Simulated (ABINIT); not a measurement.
**KI (Cmcm): Bethe-Salpeter spectra with ABINIT**

Wanted: excitons and ε₂ of KI (Cmcm), with cost.

Main program and level: ABINIT 10.8.3; LDA and many-body steps on it, plane waves.

## (1) The structure

It takes space group Cmcm (No. 63, orthorhombic). Conventional cell: a = 5.025 Å, b = 8.510 Å, c = 8.677 Å, α = 90.00°, β = 90.00°, γ = 90.00°. Nearest to K lie 6 I at 3.59 to 3.62 Å. Nearest to I lie 6 K at 3.59 to 3.62 Å. Farther neighbours and most contacts between anions are not listed.

The cell and positions are those that the Materials Project relaxed with its own functionals (PBE, PBE+U or r2SCAN), kept fixed. This is not the form that KI usually takes at ambient conditions. Spin-orbit coupling is left out unless a step names it.

## (2) Empty states on the mesh, 3×3×1 mesh, 117 bands

This step: ABINIT 10.8.3; DFT, LDA, plane waves, norm-conserving pseudopotentials.

The sums over transitions need many empty states on a uniform mesh; this step solves for them.

The input, run.abi:

```
acell 3*1.0 Angstrom
rprim 
  2.512660000000 -4.255227000000 0.000000000000
  2.512660000000 4.255227000000 0.000000000000
  0.000000000000 0.000000000000 8.676589000000
ntypat 2
znucl 19 53
natom 4
typat 1 1 2 2
xred 
  0.500000000000 0.500000000000 0.500000000000
  0.500000000000 0.500000000000 0.000000000000
  0.840230000000 0.159770000000 0.250000000000
  0.159770000000 0.840230000000 0.750000000000
pp_dirpath "pseudos"
pseudos "K.upf, I.upf"
ecut 32
ngkpt 3 3 1
nshiftk 1
shiftk 0 0 0
kptopt 1
chksymbreak 0
iscf -2
irdden 1
istwfk *1
nband 117
nbdbuf 10
tolwfr 1e-09
nstep 60
prtvol 0
indata_prefix "in"
outdata_prefix "out"
tmpdata_prefix "tmp"
```

Launch:

```console
$ OMP_NUM_THREADS=1 mpirun -n 4 abinit run.abi > log
```

Numbers of over 12 decimals in the logs are rounded to 6 here.

Log:

```text
.Version 10.8.3 of ABINIT. v10.8.2 released Aug 2026.

 Symmetries : space group Cm c m (# 63); Bravais oC (1-face-center ortho.)
[... echo of the input left out ...]
== DATASET  1 ==================================================================
-   mpi_nproc: 4, omp_nthreads: 1 (-1 if OMP is not activated)

--- !DatasetInfo
iteration_state: {dtset: 1, }
dimensions: {natom: 4, nkpt: 4, mband: 117, nsppol: 1, nspinor: 1, nspden: 1, mpw: 10852, }
cutoff_energies: {ecut:  32.0, pawecutdg:  -1.0, }
[...]
1.11282    1.11436    1.11461    1.12022    1.12884    1.13057    1.13447    1.14268
   1.14720    1.16138    1.18150    1.19806    1.20403    1.21037    1.21563    1.21837
   1.22591    1.27608    1.27638    1.28344    1.29293
 prteigrs : prtvol=0 or 1, do not print more k-points.

== END DATASET(S) ==============================================================
================================================================================

 -outvars: echo values of variables after computation  --------
            nband         117
             nkpt           4
          spgroup          63
 [... the other variables as echoed above ...]

 Calculation completed.
```

Wall time 37 s (4 MPI ranks of Arm Neoverse V2, shared host); peak memory 0.46 GiB.

This step gave:

```yaml
gap: 3.387 eV
k_of_the_valence_top: 0, 0, 0
k_of_the_conduction_bottom: 0, 0, 0
least_direct_gap: 3.387 eV
k_points_computed: 4
lowest_point_of_the_top_converged_band_above_the_valence_top: 32.39 eV
```

On this mesh the gap is 3.387 eV.

The density comes from a self-consistent run that is not shown.

## (3) Screening, 3×3×1 mesh, 107 bands, screening to 98 eV

The RPA dielectric matrix is built and inverted for each q.

This step: RPA screening on LDA, plane waves, norm-conserving pseudopotentials.

Edit run.abi of step 2 so:

```diff
@@ -22,10 +22,11 @@
 chksymbreak 0
-iscf -2
-irdden 1
 istwfk *1
-nband 117
-nbdbuf 10
-tolwfr 1e-09
-nstep 60
-prtvol 0
+occopt 1
+irdwfk 1
+optdriver 3
+nband 107
+ecuteps 3.6
+inclvkb 2
+awtr 1
+symchi 1
 indata_prefix "in"
```

Log:

```text
.Version 10.8.3 of ABINIT. v10.8.2 released Aug 2026.

 Symmetries : space group Cm c m (# 63); Bravais oC (1-face-center ortho.)
[... echo of the input left out ...]
== DATASET  1 ==================================================================
-   mpi_nproc: 4, omp_nthreads: 1 (-1 if OMP is not activated)

--- !DatasetInfo
iteration_state: {dtset: 1, }
dimensions: {natom: 4, nkpt: 4, mband: 107, nsppol: 1, nspinor: 1, nspden: 1, mpw: 10852, }
cutoff_energies: {ecut:  32.0, pawecutdg:  -1.0, }
[...]
--------------------------------------------------------------------------------
[... chi0 elements left out ...]
 For q-point:  0.000010 0.000020 0.000030
  dielectric constant =   2.9151
  dielectric constant without local fields =   3.5505

  Average fulfillment of the sum rule on Im[epsilon] for q-point    1 :     69.87  [%]
[... wings left out ...]
  q-point number  2        q = ( 0.333333, 0.000000, 0.000000) [r.l.u.]
--------------------------------------------------------------------------------
[... chi0 elements left out ...]
  Average fulfillment of the sum rule on Im[epsilon] for q-point    2 :     74.83  [%]

 [... 2 further q-points ...]
```

Wall time 19 s (4 MPI ranks); peak memory 1 GiB; 74 s of CPU time.

Numbers from this step:

```
ε∞ with local fields, on this mesh, along the program's q direction : 2.915
the same without local fields                                       : 3.550
plasma frequency                                                    : 15.42 eV
plane waves in the screening matrix                                 : 393
```

Local fields lower ε∞ by 18 %. On a Γ-centred mesh this coarse the value itself is usually too large, while a short band sum pulls it down.

## (4) Self-energy, 3×3×1 mesh, 107 bands, screening to 98 eV

The self-energy is evaluated for the states that the input lists, and the levels follow from it, in one-shot runs by the linearised quasiparticle equation.

This step: G0W0 on LDA, plane waves, norm-conserving pseudopotentials.

Edit run.abi of step 3 so:

```diff
@@ -25,8 +25,15 @@
 irdwfk 1
-optdriver 3
+optdriver 4
 nband 107
+gwcalctyp 0
+ecutsigx 32
+symsigma 1
+nkptgw 1
+kptgw 
+  0.0000000000 0.0000000000 0.0000000000
+bdgw 
+  15 18
 ecuteps 3.6
-inclvkb 2
-awtr 1
-symchi 1
+irdscr 1
+ppmodel 1
 indata_prefix "in"
```

Log:

```text
.Version 10.8.3 of ABINIT. v10.8.2 released Aug 2026.

 Symmetries : space group Cm c m (# 63); Bravais oC (1-face-center ortho.)
[... echo of the input left out ...]
== DATASET  1 ==================================================================
-   mpi_nproc: 4, omp_nthreads: 1 (-1 if OMP is not activated)

--- !DatasetInfo
iteration_state: {dtset: 1, }
dimensions: {natom: 4, nkpt: 4, mband: 107, nsppol: 1, nspinor: 1, nspden: 1, mpw: 10852, }
cutoff_energies: {ecut:  32.0, pawecutdg:  -1.0, }
[...]
16  -0.235 -11.039 -14.083   1.782   0.807  -0.239 -12.057  -1.019  -1.254
       17   3.152  -6.784  -2.828  -2.659   0.845  -0.183  -5.687   1.097   4.248
       18   4.942  -6.642  -2.781  -2.648   0.842  -0.188  -5.621   1.021   5.963

== END DATASET(S) ==============================================================
================================================================================

 -outvars: echo values of variables after computation  --------
           etotal      0.0000000000E+00
            nband         107
             nkpt           4
          spgroup          63
 [... the other variables as echoed above ...]

 Calculation completed.
```

The job ended after 5.7 s (4 MPI ranks; peak memory 0.84 GiB; 22 s of CPU time).

This step gave:

* G0W0 gap on the points computed: 5.502 eV
* starting gap on the mesh: 3.387 eV
* k of the valence top: 0, 0, 0
* k of the conduction bottom: 0, 0, 0
* least direct G0W0 gap on the computed points: 5.502 eV

The gap on the mesh goes from 3.39 eV to 5.50 eV, a correction of +2.12 eV.

The gap opens by 2.115 eV; the next steps shift the empty bands rigidly by 2.115 eV.

## (5) Excitons

Optical absorption needs the electron-hole interaction, solved here in a basis of vertical transitions on the mesh.

This step: Bethe-Salpeter equation on LDA with a scissors shift, plane waves, norm-conserving pseudopotentials.

Edit run.abi of step 4 so:

```diff
@@ -25,15 +25,17 @@
 irdwfk 1
-optdriver 4
-nband 107
-gwcalctyp 0
-ecutsigx 32
-symsigma 1
-nkptgw 1
-kptgw 
-  0.0000000000 0.0000000000 0.0000000000
-bdgw 
-  15 18
+optdriver 99
+bs_calctype 1
+mbpt_sciss 2.115 eV
+bs_loband 11
+nband 27
+bs_exchange_term 1
+bs_coulomb_term 11
+bs_coupling 0
+bs_algorithm 1
+bs_freq_mesh 0 12 0.1 eV
+zcut 0.15 eV
 ecuteps 3.6
+ecutwfn 16
+inclvkb 2
 irdscr 1
-ppmodel 1
 indata_prefix "in"
```

Log:

```text
.Version 10.8.3 of ABINIT. v10.8.2 released Aug 2026.

 Symmetries : space group Cm c m (# 63); Bravais oC (1-face-center ortho.)
[... echo of the input left out ...]
== DATASET  1 ==================================================================
-   mpi_nproc: 4, omp_nthreads: 1 (-1 if OMP is not activated)

--- !DatasetInfo
iteration_state: {dtset: 1, }
dimensions: {natom: 4, nkpt: 4, mband: 27, nsppol: 1, nspinor: 1, nspden: 1, mpw: 3835, }
cutoff_energies: {ecut:  16.0, pawecutdg:  -1.0, }
electrons: {nelect:   3.20000000E+01, charge:   0.00000000E+00, occopt:   1.00000000E+00, tsmear:   1.00000000E-02, }

 Exciton: Calculation of dielectric properties by solving the Bethe-Salpeter equation
 in frequency domain and reciprocal space on a transitions basis set.
 Based on a program developed by L. Reining, V. Olevano, F. Sottile,
 S. Albrecht, and G. Onida. Incorporated in ABINIT by M. Giantomassi.

.Using double precision arithmetic ; gwpc =  8

[... cell and pseudopotentials left out ...]
--------------------------------------------------------------------------------

 ==== K-mesh for the wavefunctions ====
 Number of points in the irreducible wedge :     4
[... list of points left out ...]
 Together with  8 symmetry operations and time-reversal symmetry
 yields     9 points in the full Brillouin Zone.

 ==== Q-mesh for the screening function ====
 Number of points in the irreducible wedge :     4
[... list of points left out ...]
 Together with  8 symmetry operations and time-reversal symmetry
 yields     9 points in the full Brillouin Zone.

 vcoul_init : cutoff-mode = AUXILIARY_FUNCTION
 q-points for optical limit:   1
     1)      0.000010    0.000020    0.000030
 setmesh: FFT mesh size selected  =    25x   25x   48
          total number of points  =        30000

 ==== Fundamental parameters for the solution of the Bethe-Salpeter equation: ====
 Algorithm: Direct diagonalization.
 Dimension of the v, W matrices,  npweps  = 393
 Cutoff for the wavefunctions,    npwwfn  = 3835
 Number of k-points in the IBZ,   nkibz   = 4
 Highest empty band included,     nband   = 27
 === Spin UP ===
 Number of resonant transitions          594
 Lowest occupied state                   11
 Highest occupied state                  16
 Lowest unoccupied state                 17
 Highest unoccupied state                27
 Minimum frequency [eV]           Emin    =   0.00
 Maximum frequency [eV]           Emax    =  12.00
 Frequency step [eV]              dE      =   0.10
 Lorentzian broadening [eV]       eta     =   0.15
 RPA L0 with KS energies and KS wavefunctions
 Scissors operator energy [eV] =          2.11
 Local fields effects (v term) included
 Excitonic effects (W term) included
 Full W_GG' included
 W is read from an external SCR file
 Resonant-only calculation (Hermitian case)

 Calculating epsilon_Macro(q-->0,w), along the following directions:
 q = (  1.301454  0.000000  0.000000) [r.l.u.]
 q = (  0.000000  1.301454  0.000000) [r.l.u.]
 q = (  0.000000  0.000000  2.609564) [r.l.u.]
 q = (  0.755706  0.755706  0.000000) [r.l.u.]
 q = ( -1.279799  1.279799  0.000000) [r.l.u.]
 q = (  0.000000  0.000000  2.609564) [r.l.u.]
 Number of electrons calculated from density =   31.9951; Expected =   32.0000
 average of density, n =  0.025554
 r_s =    2.1061
 omega_plasma =   15.4199 [eV]

. Writing resonant excitonic Hamiltonian on file out_BSR; file size=   0.00 [Gb].
 Direct diagonalization of the resonant excitonic Hamiltonian, Matrix size= 594
. Using LAPACK sequential version.
 Excitonic eigenvalues in eV up to n=   32
   4.39113   4.45628   4.56869   4.64074   4.70082   5.81951   5.95159   5.97462
   5.99365   5.99529   6.01593   6.04218   6.04973   6.06105   6.09120   6.10399
   6.14599   6.24330   6.24572   6.26125   6.29017   6.31404   6.31803   6.32856
   6.34208   6.37907   6.38432   6.38565   6.39503   6.39870   6.40433   6.41266

 First excitonic eigenvalue=    4.39 [eV]
 Last  excitonic eigenvalue=   12.91 [eV]

 GW  direct gap       5.50  0.00 [eV]
 EXC direct gap       4.39  0.00 [eV]
 EXC binding energy   1.11  0.00 [eV]

 Excitonic eigenvalues up to the GW energy gap [eV]
  1 (  4.39  0.00)
  2 (  4.46  0.00)
  3 (  4.57  0.00)
  4 (  4.64  0.00)
  5 (  4.70  0.00)

 Macroscopic dielectric function:
 omega [eV] <KS_RPA_nlf>  <GW_RPA_nlf>  <BSE>
   0.0000   3.0369   0.0000   2.4857   0.0000   2.8688   0.0000
   0.1000   3.0376   0.0022   2.4859   0.0007   2.8693   0.0016
   0.2000   3.0398   0.0043   2.4866   0.0015   2.8709   0.0032
   0.3000   3.0434   0.0066   2.4879   0.0022   2.8736   0.0048
   0.4000   3.0485   0.0088   2.4896   0.0030   2.8773   0.0065
   0.5000   3.0551   0.0111   2.4918   0.0037   2.8822   0.0081
   0.6000   3.0633   0.0135   2.4946   0.0045   2.8881   0.0099
   0.7000   3.0730   0.0159   2.4978   0.0053   2.8953   0.0116
   0.8000   3.0844   0.0185   2.5016   0.0061   2.9036   0.0134
   0.9000   3.0976   0.0212   2.5059   0.0069   2.9131   0.0153

 Writing KS-RPA macroscopic dielectric function without local fields to file: out_RPA_NLF_MDF
 Writing GW-RPA macroscopic dielectric function without local fields to file: out_GW_NLF_MDF
 Writing EXC Macroscopic dielectric function to file: out_EXC_MDF

== END DATASET(S) ==============================================================
================================================================================

 -outvars: echo values of variables after computation  --------
           etotal      0.0000000000E+00
            nband          27
             nkpt           4
          spgroup          63
 [... the other variables as echoed above ...]

 Calculation completed.
```

The job ended after 20 s (4 MPI ranks; peak memory 0.53 GiB).

This step gave:

```
direct gap of the transition levels                            : 5.502 eV
transitions in the window                                      : 594
first strong exciton (over a fiftieth of the strongest listed) : 4.391 eV
lowest state                                                   : 4.391 eV
binding of the lowest state below the direct gap               : 1.111 eV
Coulomb term of one mesh cell                                  : 1.182 eV
```

The binding is 0.94 times the screened Coulomb term of one mesh cell (1.18 eV), so it is not shown settled.

The lowest state lies at 4.391 eV, 1.111 eV under the direct gap.

Lines within 3 meV are set at the lowest of them, and the highest group, which the list may cut short, is left out. Exciton lines, with heights relative to the strongest:

| position (eV) | lines merged | oscillator strength, relative |
| --- | --- | --- |
| 4.391 | 1 | 63 |
| 4.456 | 1 | 63 |
| 4.569 | 1 | 71 |
| 4.641 | 1 | 0.0 |
| 4.701 | 1 | 0.0 |
| 5.819 | 1 | 0.0 |
| 5.952 | 1 | 59 |
| 5.975 | 1 | 0.0 |
| 5.994 | 2 | 100 |
| 6.016 | 1 | 0.0 |
| 6.042 | 1 | 29 |
| 6.050 | 1 | 0.3 |
| 6.061 | 1 | 29 |
| 6.091 | 1 | 0.0 |

Mean over the three Cartesian directions of q; broadening 0.15 eV; transition window only. Limits: finite bands, cutoff and mesh; no spin-orbit coupling; coarse k mesh; exciton not shown settled in the k mesh. Table of ε₂ by photon energy; read off at these points:

| photon energy (eV) | BSE | no electron-hole interaction | Kohn-Sham, no shift |
| --- | --- | --- | --- |
| 0.00 | 0 | 0 | 0 |
| 0.30 | 0.00483 | 0.00223 | 0.00653 |
| 0.60 | 0.0099 | 0.00447 | 0.0135 |
| 1.00 | 0.0173 | 0.0077 | 0.0241 |
| 1.30 | 0.0237 | 0.0103 | 0.0340 |
| 1.60 | 0.0313 | 0.0131 | 0.0467 |
| 1.90 | 0.0407 | 0.0163 | 0.0645 |
| 2.30 | 0.0579 | 0.0213 | 0.105 |
| 2.60 | 0.0766 | 0.0259 | 0.170 |
| 2.90 | 0.105 | 0.0315 | 0.339 |
| 3.20 | 0.151 | 0.0385 | 1.15 |
| 3.50 | 0.240 | 0.0478 | 3.22 |
| 3.90 | 0.606 | 0.066 | 0.690 |
| 4.20 | 2.15 | 0.0882 | 0.450 |
| 4.50 | 6.61 | 0.126 | 0.573 |
| 4.80 | 1.78 | 0.207 | 1.23 |
| 5.10 | 0.779 | 0.450 | 5.32 |
| 5.50 | 1.06 | 3.08 | 6.75 |
| 5.80 | 3.74 | 1.83 | 2.20 |
| 6.00 | 9.14 | 0.728 | 1.73 |
| 6.10 | 7.07 | 0.561 | 1.86 |
| 6.40 | 2.05 | 0.461 | 4.58 |
| 6.80 | 1.54 | 0.859 | 4.24 |
| 7.10 | 4.66 | 2.89 | 4.25 |
| 7.20 | 4.71 | 4.98 | 4.83 |
| 7.40 | 4.19 | 7.10 | 3.83 |
| 7.70 | 4.10 | 4.85 | 4.10 |
| 8.00 | 2.62 | 1.9 | 2.44 |
| 8.30 | 3.31 | 2.20 | 2.40 |
| 8.40 | 3.07 | 2.87 | 2.45 |
| 8.70 | 2.10 | 5.89 | 2.52 |
| 9.00 | 1.93 | 3.92 | 2.10 |
| 9.30 | 1.83 | 4.78 | 1.39 |
| 9.50 | 2.70 | 3.90 | 0.744 |
| 9.60 | 2.70 | 3.68 | 0.552 |
| 10.00 | 1.77 | 2.97 | 0.204 |
| 10.30 | 1.33 | 2.21 | 0.127 |
| 10.60 | 0.921 | 2.33 | 0.0919 |
| 10.90 | 0.358 | 2.56 | 0.0712 |
| 11.30 | 0.140 | 1.65 | 0.0538 |
| 11.60 | 0.0937 | 0.780 | 0.0449 |
| 11.90 | 0.0701 | 0.345 | 0.0381 |

## (6) Triplet (no exchange term)

Edit run.abi of step 5 so:

```diff
@@ -29,4 +29,4 @@
 bs_loband 11
-nband 27
-bs_exchange_term 1
+nband 20
+bs_exchange_term 0
 bs_coulomb_term 11
@@ -34,3 +34,3 @@
 bs_algorithm 1
-bs_freq_mesh 0 12 0.1 eV
+bs_freq_mesh 0 10 0.1 eV
 zcut 0.15 eV
```

Log:

```text
.Version 10.8.3 of ABINIT. v10.8.2 released Aug 2026.

 Symmetries : space group Cm c m (# 63); Bravais oC (1-face-center ortho.)
[... echo of the input left out ...]
== DATASET  1 ==================================================================
-   mpi_nproc: 4, omp_nthreads: 1 (-1 if OMP is not activated)

--- !DatasetInfo
iteration_state: {dtset: 1, }
dimensions: {natom: 4, nkpt: 4, mband: 20, nsppol: 1, nspinor: 1, nspden: 1, mpw: 3835, }
cutoff_energies: {ecut:  16.0, pawecutdg:  -1.0, }
electrons: {nelect:   3.20000000E+01, charge:   0.00000000E+00, occopt:   1.00000000E+00, tsmear:   1.00000000E-02, }

 Exciton: Calculation of dielectric properties by solving the Bethe-Salpeter equation
 in frequency domain and reciprocal space on a transitions basis set.
 Based on a program developed by L. Reining, V. Olevano, F. Sottile,
 S. Albrecht, and G. Onida. Incorporated in ABINIT by M. Giantomassi.

.Using double precision arithmetic ; gwpc =  8

[... cell and pseudopotentials left out ...]
--------------------------------------------------------------------------------

 ==== K-mesh for the wavefunctions ====
 Number of points in the irreducible wedge :     4
[... list of points left out ...]
 Together with  8 symmetry operations and time-reversal symmetry
 yields     9 points in the full Brillouin Zone.

 ==== Q-mesh for the screening function ====
 Number of points in the irreducible wedge :     4
[... list of points left out ...]
 Together with  8 symmetry operations and time-reversal symmetry
 yields     9 points in the full Brillouin Zone.

 vcoul_init : cutoff-mode = AUXILIARY_FUNCTION
 q-points for optical limit:   1
     1)      0.000010    0.000020    0.000030
 setmesh: FFT mesh size selected  =    25x   25x   48
[...]
Number of electrons calculated from density =   31.9951; Expected =   32.0000
 average of density, n =  0.025554
 r_s =    2.1061
 omega_plasma =   15.4199 [eV]

. Writing resonant excitonic Hamiltonian on file out_BSR; file size=   0.00 [Gb].
 Direct diagonalization of the resonant excitonic Hamiltonian, Matrix size= 216
. Using LAPACK sequential version.
 Excitonic eigenvalues in eV up to n=   32
   4.36110   4.42473   4.51988   4.59602   4.65432   5.51658   5.87157   5.90135
   5.90765   5.92698   5.93502   6.02733   6.02895   6.04155   6.05535   6.08154
   6.10672   6.10863   6.25393   6.27721   6.27841   6.29290   6.29503   6.29872
   6.32710   6.35037   6.35765   6.36533   6.36912   6.38515   6.39766   6.40680

 First excitonic eigenvalue=    4.36 [eV]
 Last  excitonic eigenvalue=    8.98 [eV]

 GW  direct gap       5.50  0.00 [eV]
 EXC direct gap       4.36  0.00 [eV]
 EXC binding energy   1.14  0.00 [eV]

 Excitonic eigenvalues up to the GW energy gap [eV]
  1 (  4.36  0.00)
  2 (  4.42  0.00)
  3 (  4.52  0.00)
  4 (  4.60  0.00)
  5 (  4.65  0.00)

 Macroscopic dielectric function:
 omega [eV] <KS_RPA_nlf>  <GW_RPA_nlf>  <BSE>
   0.0000   2.4292   0.0000   2.0075   0.0000   2.3441   0.0000
   0.1000   2.4298   0.0019   2.0077   0.0006   2.3445   0.0014
   0.2000   2.4317   0.0037   2.0083   0.0012   2.3460   0.0029
[...]
0.8000   2.4702   0.0160   2.0202   0.0049   2.3754   0.0121
   0.9000   2.4816   0.0184   2.0237   0.0055   2.3839   0.0138

 Writing KS-RPA macroscopic dielectric function without local fields to file: out_RPA_NLF_MDF
 Writing GW-RPA macroscopic dielectric function without local fields to file: out_GW_NLF_MDF
 Writing EXC Macroscopic dielectric function to file: out_EXC_MDF

== END DATASET(S) ==============================================================
================================================================================

 -outvars: echo values of variables after computation  --------
           etotal      0.0000000000E+00
            nband          20
             nkpt           4
          spgroup          63
 [... the other variables as echoed above ...]

 Calculation completed.
```

Elapsed: 5.8 s, on 4 MPI ranks; peak memory 0.45 GiB.

The lowest triplet lies at 4.361 eV; without spin-orbit coupling triplets are dark, so no spectrum is read.

(Part 1 of 3 ends here.)

[Paths, hosts, dates, memory and timing lines, banners, echoed tables and standing remarks are left out of the program output.]

[Logs are printed without paths, hosts, clocks, repeated set-up lines and the standing remarks that a program may print on its own settings, such as how far it seeks lower states.]

[Runs of the session that timed out or met a known fault of the program may be left out.]

[Hosts, paths, dates, database ids (printed as entryN), source tags and the programs' standing remarks are cut or masked in the printed files.]

[G0W0 gaps are taken among the corrected bands and points alone; a level outside them can change the order at an edge.]

[Where the unnamed code stands beside ABINIT at settings called matched, ABINIT's density can come from a denser mesh and the files from another edition; pairs whose starting gaps differed by over 0.03 eV were left out, so agreement reads better than it is.]
